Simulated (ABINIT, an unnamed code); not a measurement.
# Aluminum (Fm-3m): electron-phonon coupling

How strong is the electron-phonon coupling in Aluminum (Fm-3m)?

Method: DFT PBE, scalar-relativistic, plane waves, PseudoDojo norm-conserving pseudopotentials, in ABINIT 10.8.3.

## (1) The starting structure

The structure is cubic, space group Fm-3m (No. 225). Conventional cell: a = 4.050 Å, b = 4.050 Å, c = 4.050 Å, α = 90.00°, β = 90.00°, γ = 90.00°. Nearest to Al lie 12 Al at 2.86 Å.

As a file:

```cif
data_structure
_symmetry_space_group_name_H-M 'P 1'
_symmetry_Int_Tables_number 1
_cell_length_a 2.8635
_cell_length_b 2.8635
_cell_length_c 2.8635
_cell_angle_alpha 60.000
_cell_angle_beta 60.000
_cell_angle_gamma 60.000
_cell_volume 16.60
loop_
_atom_site_label
_atom_site_type_symbol
_atom_site_fract_x
_atom_site_fract_y
_atom_site_fract_z
_atom_site_occupancy
Al1 Al 0.00000 0.00000 0.00000 1
```

## (2) A first look

A first run with smearing and empty bands tells whether the crystal has a gap, which decides between fixed occupations and smearing later on.

probe.abi reads:

```
# ground state
tolvrs 1.0d-08
prtden 1
prtwf 1

# basis, mesh and filling
ecut 16.0
ngkpt 8 8 8
nshiftk 1
shiftk 0.0 0.0 0.0
istwfk *1
occopt 7
tsmear 0.005
nband 6
nstep 100
diemac 9.0
prtebands 0
prtgsr 0

# cell and atoms
acell 5.411243404 5.411243404 5.411243404
rprim 
    0.0 0.7071067812 0.7071067812
    0.7071067812 0.0 0.7071067812
    0.7071067812 0.7071067812 0.0
ntypat 1
znucl 13
natom 1
typat 1
xred 
    0.0 0.0 0.0
pp_dirpath "./pseudo"
pseudos "Al.upf"
```

The run is started by

```
OMP_NUM_THREADS=1 mpirun -n 2 abinit probe.abi > probe.log
```

Numbers of over 12 decimals in the logs are rounded to 6 here.

probe.abo, the main output file:

```text
[banners, grids, parts of the stress and lines that vanish by symmetry left out]
- input  file    -> probe.abi
- output file    -> probe.abo
- root for input  files -> probei
[...]
Symmetries : space group Fm -3 m (#225); Bravais cF (face-center cubic)
[...]
mpw =         360          nfft =        8000          nkpt =          29
[...]
== DATASET  1 ==================================================================
[...]
cutoff_energies: {ecut:  16.0, pawecutdg:  -1.0, }
[...]
ETOT  1  -2.316534    -2.317E+00 5.926E-02 5.851E-01
 ETOT  2  -2.317353    -8.193E-04 1.310E-03 1.641E-02
 ETOT  3  -2.317356    -3.139E-06 6.220E-04 1.330E-04
 ETOT  4  -2.317357    -3.741E-08 1.001E-03 3.362E-07
 ETOT  5  -2.317357    -5.798E-11 1.702E-03 2.392E-09
 At SCF step    5       vres2   =  2.39E-09 < tolvrs=  1.00E-08 =>converged.
[...]
sigma(1 1)=  2.90396420E-05  sigma(3 2)=  0.00000000E+00
  sigma(2 2)=  2.90396420E-05  sigma(3 1)=  0.00000000E+00
  sigma(3 3)=  2.90396420E-05  sigma(2 1)=  0.00000000E+00
[...]
convergence: {deltae: -5.798E-11, res2:  2.392E-09, residm:  1.702E-03, diffor: null, }
etotal    :  -2.31735651E+00
[...]
sigma(1 1)=  2.90396420E-05  sigma(3 2)=  0.00000000E+00
  sigma(2 2)=  2.90396420E-05  sigma(3 1)=  0.00000000E+00
  sigma(3 3)=  2.90396420E-05  sigma(2 1)=  0.00000000E+00
[...]
- sigma(1 1)=  8.54375765E-01  sigma(3 2)=  0.00000000E+00
- sigma(2 2)=  8.54375765E-01  sigma(3 1)=  0.00000000E+00
- sigma(3 3)=  8.54375765E-01  sigma(2 1)=  0.00000000E+00
[...]
fcart     -0.0000000000E+00 -0.0000000000E+00 -0.0000000000E+00
           strten      2.9039642013E-05  2.9039642013E-05  2.9039642013E-05
================================================================================

[key lines of the parts left out:]
pressure_GPa:  -8.5438E-01
```

Elapsed: 1.5 s, on 2 MPI ranks of Intel Xeon 6975P-C (Granite Rapids), shared host.

This step gave:

```yaml
volume_per_atom: 16.60 Å³
pressure: -0.8544 GPa
gap_on_the_k_mesh: 0 eV
```

No gap opens on this mesh, so smearing is kept; the printed pressure holds the stress of the finite basis too.

## (3) Relaxing the cell and atoms

The harmonic expansion needs vanishing forces, and a free crystal bears no stress, so cell and atoms are brought to rest. Stress is more sensitive to the basis than forces are: the last 3 Ha under the cutoff are smoothed with ecutsm, and the cutoff is raised above that of the later runs.

relax.abi reads:

```
# relaxation
ionmov 2
optcell 2
dilatmx 1.08
ntime 40
tolmxf 1.0d-05
tolvrs 1.0d-14
prtwf 0
prtden 0
chksymtnons 0

# basis, mesh and filling
ecut 21.0
ecutsm 3.0
ngkpt 12 12 12
nshiftk 1
shiftk 0.0 0.0 0.0
istwfk *1
occopt 7
tsmear 0.01
nband 6
nstep 100
diemac 1000000.0
prtebands 0
prtgsr 0

# cell and atoms
acell 5.411243404 5.411243404 5.411243404
rprim 
    0.0 0.7071067812 0.7071067812
    0.7071067812 0.0 0.7071067812
    0.7071067812 0.7071067812 0.0
ntypat 1
znucl 13
natom 1
typat 1
xred 
    0.0 0.0 0.0
pp_dirpath "./pseudo"
pseudos "Al.upf"
```

The run is started by

```
OMP_NUM_THREADS=1 mpirun -n 2 abinit relax.abi > relax.log
```

relax.abo, the main output file:

```text
[banners, grids, parts of the stress and lines that vanish by symmetry left out]
- input  file    -> relax.abi
- output file    -> relax.abo
- root for input  files -> relaxi
[...]
Symmetries : space group Fm -3 m (#225); Bravais cF (face-center cubic)
[...]
mpw =         661          nfft =       19683          nkpt =          72
[...]
== DATASET  1 ==================================================================
[...]
cutoff_energies: {ecut:  21.0, pawecutdg:  -1.0, }
[...]
ETOT  1  -2.317088    -2.317E+00 6.911E-02 1.368E+00
 ETOT  2  -2.318125    -1.038E-03 3.682E-03 6.500E-02
 ETOT  3  -2.318130    -4.782E-06 1.148E-03 5.161E-04
 ETOT  4  -2.318130    -5.832E-08 9.326E-04 1.968E-06
 ETOT  5  -2.318130    -2.412E-10 2.429E-04 1.967E-08
[...]
At SCF step    8       vres2   =  6.50E-16 < tolvrs=  1.00E-14 =>converged.
[...]
sigma(1 1)=  2.12868962E-05  sigma(3 2)=  0.00000000E+00
  sigma(2 2)=  2.12868962E-05  sigma(3 1)=  0.00000000E+00
  sigma(3 3)=  2.12868962E-05  sigma(2 1)=  0.00000000E+00
[...]
convergence: {deltae: -6.661E-15, res2:  6.500E-16, residm:  2.742E-05, diffor: null, }
etotal    :  -2.31813017E+00
[...]
ETOT  1  -2.318134    -2.318E+00 7.658E-03 2.519E-05
[...]
At SCF step    6       vres2   =  1.12E-15 < tolvrs=  1.00E-14 =>converged.
[...]
sigma(1 1)=  1.63016960E-05  sigma(3 2)=  0.00000000E+00
  sigma(2 2)=  1.63016960E-05  sigma(3 1)=  0.00000000E+00
  sigma(3 3)=  1.63016960E-05  sigma(2 1)=  0.00000000E+00
[...]
convergence: {deltae:  2.487E-14, res2:  1.123E-15, residm:  3.954E-06, diffor: null, }
etotal    :  -2.31813420E+00
[...]
ETOT  1  -2.318140    -2.318E+00 2.748E+01 2.641E-04
[...]
At SCF step    7       vres2   =  2.20E-17 < tolvrs=  1.00E-14 =>converged.
[...]
sigma(1 1)= -1.84309277E-07  sigma(3 2)=  0.00000000E+00
  sigma(2 2)= -1.84309277E-07  sigma(3 1)=  0.00000000E+00
  sigma(3 3)= -1.84309277E-07  sigma(2 1)=  0.00000000E+00
[...]
convergence: {deltae:  7.994E-15, res2:  2.201E-17, residm:  2.943E-04, diffor: null, }
etotal    :  -2.31813983E+00
[...]
ETOT  1  -2.318140    -2.318E+00 8.768E-08 3.315E-08
[...]
ETOT  4  -2.318140    -1.465E-14 4.076E-09 2.324E-14
 ETOT  5  -2.318140    -2.354E-14 8.070E-09 1.668E-16
 At SCF step    5       vres2   =  1.67E-16 < tolvrs=  1.00E-14 =>converged.
[...]
sigma(1 1)=  1.55331758E-09  sigma(3 2)=  0.00000000E+00
  sigma(2 2)=  1.55331758E-09  sigma(3 1)=  0.00000000E+00
  sigma(3 3)=  1.55331758E-09  sigma(2 1)=  0.00000000E+00
[...]
convergence: {deltae: -2.354E-14, res2:  1.668E-16, residm:  8.070E-09, diffor: null, }
etotal    :  -2.31813983E+00
[...]
At Broyd/MD step   4, gradients are converged :
[...]
sigma(1 1)=  1.55331758E-09  sigma(3 2)=  0.00000000E+00
  sigma(2 2)=  1.55331758E-09  sigma(3 1)=  0.00000000E+00
  sigma(3 3)=  1.55331758E-09  sigma(2 1)=  0.00000000E+00
[...]
- sigma(1 1)=  4.57001810E-05  sigma(3 2)=  0.00000000E+00
- sigma(2 2)=  4.57001810E-05  sigma(3 1)=  0.00000000E+00
- sigma(3 3)=  4.57001810E-05  sigma(2 1)=  0.00000000E+00
[...]
fcart     -0.0000000000E+00 -0.0000000000E+00 -0.0000000000E+00
           strten      1.5533175800E-09  1.5533175796E-09  1.5533175794E-09
================================================================================

[key lines of the parts left out:]
pressure_GPa:  -4.5700E-05
Total energy (etotal) [Ha]= -2.31813982660739E+00
```

The job ended after 11 s (2 MPI ranks).

Relaxation path:

| step | energy less that of the first step (eV) | largest force (eV/Å) | volume (Å³) |
| --- | --- | --- | --- |
| 1 | 0.0000 | 0.0000 | 16.60 |
| 2 | -0.0001 | 0.0000 | 16.57 |
| 3 | -0.0003 | 0.0000 | 16.47 |
| 4 | -0.0003 | 0.0000 | 16.47 |

| conventional cell, symmetrised | before | after | change |
| --- | --- | --- | --- |
| a (Å) | 4.050 | 4.039 | -0.3 % |
| b (Å) | 4.050 | 4.039 | -0.3 % |
| c (Å) | 4.050 | 4.039 | -0.3 % |
| volume (Å³/atom) | 16.60 | 16.47 | -0.8 % |

The relaxed structure:

```xyz
1
Lattice="0.0000 2.0194 2.0194 2.0194 0.0000 2.0194 2.0194 2.0194 0.0000" Properties=species:S:1:pos:R:3 pbc="T T T"
Al    0.0000    0.0000    0.0000
```

This step gave:

- volume per atom: 16.47 Å³
- pressure: -4.57e-5 GPa

The volume changes by -0.8 % in this run and stands -0.8 % from the first cell.

## (4) Self-consistent run for the response

First-order wavefunctions inherit every error of the ground state, hence the very tight tolvrs. Smearing stays on, as the first look found no gap above 0.3 eV.

gs.abi reads:

```
# ground state
tolvrs 1.0d-16
prtden 1
prtwf 1

# basis, mesh and filling
ecut 16.0
ngkpt 12 12 12
nshiftk 1
shiftk 0.0 0.0 0.0
istwfk *1
occopt 7
tsmear 0.01
nband 6
nstep 100
diemac 1000000.0
prtebands 0
prtgsr 0

# cell and atoms
acell 5.396704028 5.396704028 5.396704028
rprim 
    0.0 0.7071067812 0.7071067812
    0.7071067812 0.0 0.7071067812
    0.7071067812 0.7071067812 0.0
ntypat 1
znucl 13
natom 1
typat 1
xred 
    0.0 0.0 0.0
pp_dirpath "./pseudo"
pseudos "Al.upf"
```

The run is started by

```
OMP_NUM_THREADS=1 mpirun -n 2 abinit gs.abi > gs.log
```

gs.abo, the main output file:

```text
[banners, grids, parts of the stress and lines that vanish by symmetry left out]
- input  file    -> gs.abi
- output file    -> gs.abo
- root for input  files -> gsi
[...]
Symmetries : space group Fm -3 m (#225); Bravais cF (face-center cubic)
[...]
mpw =         347          nfft =        8000          nkpt =          72
[...]
== DATASET  1 ==================================================================
[...]
cutoff_energies: {ecut:  16.0, pawecutdg:  -1.0, }
[...]
ETOT  1  -2.317122    -2.317E+00 1.014E-01 5.893E-01
 ETOT  2  -2.318020    -8.979E-04 3.890E-03 2.294E-02
 ETOT  3  -2.318024    -4.254E-06 2.934E-03 2.486E-04
 ETOT  4  -2.318025    -6.958E-08 8.280E-04 6.923E-07
 ETOT  5  -2.318025    -1.347E-10 3.867E-04 7.051E-09
 ETOT  6  -2.318025    -1.950E-12 9.405E-05 2.139E-11
 ETOT  7  -2.318025    -9.770E-15 4.353E-05 7.787E-14
 ETOT  8  -2.318025    -3.997E-15 3.397E-05 1.323E-16
 ETOT  9  -2.318025     5.329E-15 9.634E-06 3.055E-19
 At SCF step    9       vres2   =  3.06E-19 < tolvrs=  1.00E-16 =>converged.
[...]
sigma(1 1)=  6.75743307E-06  sigma(3 2)=  0.00000000E+00
  sigma(2 2)=  6.75743307E-06  sigma(3 1)=  0.00000000E+00
  sigma(3 3)=  6.75743307E-06  sigma(2 1)=  0.00000000E+00
[...]
convergence: {deltae:  5.329E-15, res2:  3.055E-19, residm:  9.634E-06, diffor: null, }
etotal    :  -2.31802451E+00
[...]
sigma(1 1)=  6.75743307E-06  sigma(3 2)=  0.00000000E+00
  sigma(2 2)=  6.75743307E-06  sigma(3 1)=  0.00000000E+00
  sigma(3 3)=  6.75743307E-06  sigma(2 1)=  0.00000000E+00
[...]
- sigma(1 1)=  1.98810545E-01  sigma(3 2)=  0.00000000E+00
- sigma(2 2)=  1.98810545E-01  sigma(3 1)=  0.00000000E+00
- sigma(3 3)=  1.98810545E-01  sigma(2 1)=  0.00000000E+00
[...]
fcart     -0.0000000000E+00 -0.0000000000E+00 -0.0000000000E+00
           strten      6.7574330734E-06  6.7574330734E-06  6.7574330734E-06
================================================================================

[key lines of the parts left out:]
pressure_GPa:  -1.9881E-01
```

Elapsed: 2.3 s, on 2 MPI ranks.

Numbers from this step:

| Quantity | Value |
| --- | --- |
| pressure | -0.1988 GPa |

The cell stands at -0.20 GPa: the relaxation ran with a smoothed and higher cutoff, and the difference is a stress of the finite basis.

[end of part 1 of 6]

[Host names and launcher messages were left out of these logs when they were recorded.]

[Logs are printed without paths, hosts, clocks, repeated set-up lines and the standing remarks that a program may print on its own settings, such as how far it seeks lower states.]

[Hosts, paths, dates, database ids (printed as entryN), source tags and the programs' standing remarks are cut or masked in the printed files.]
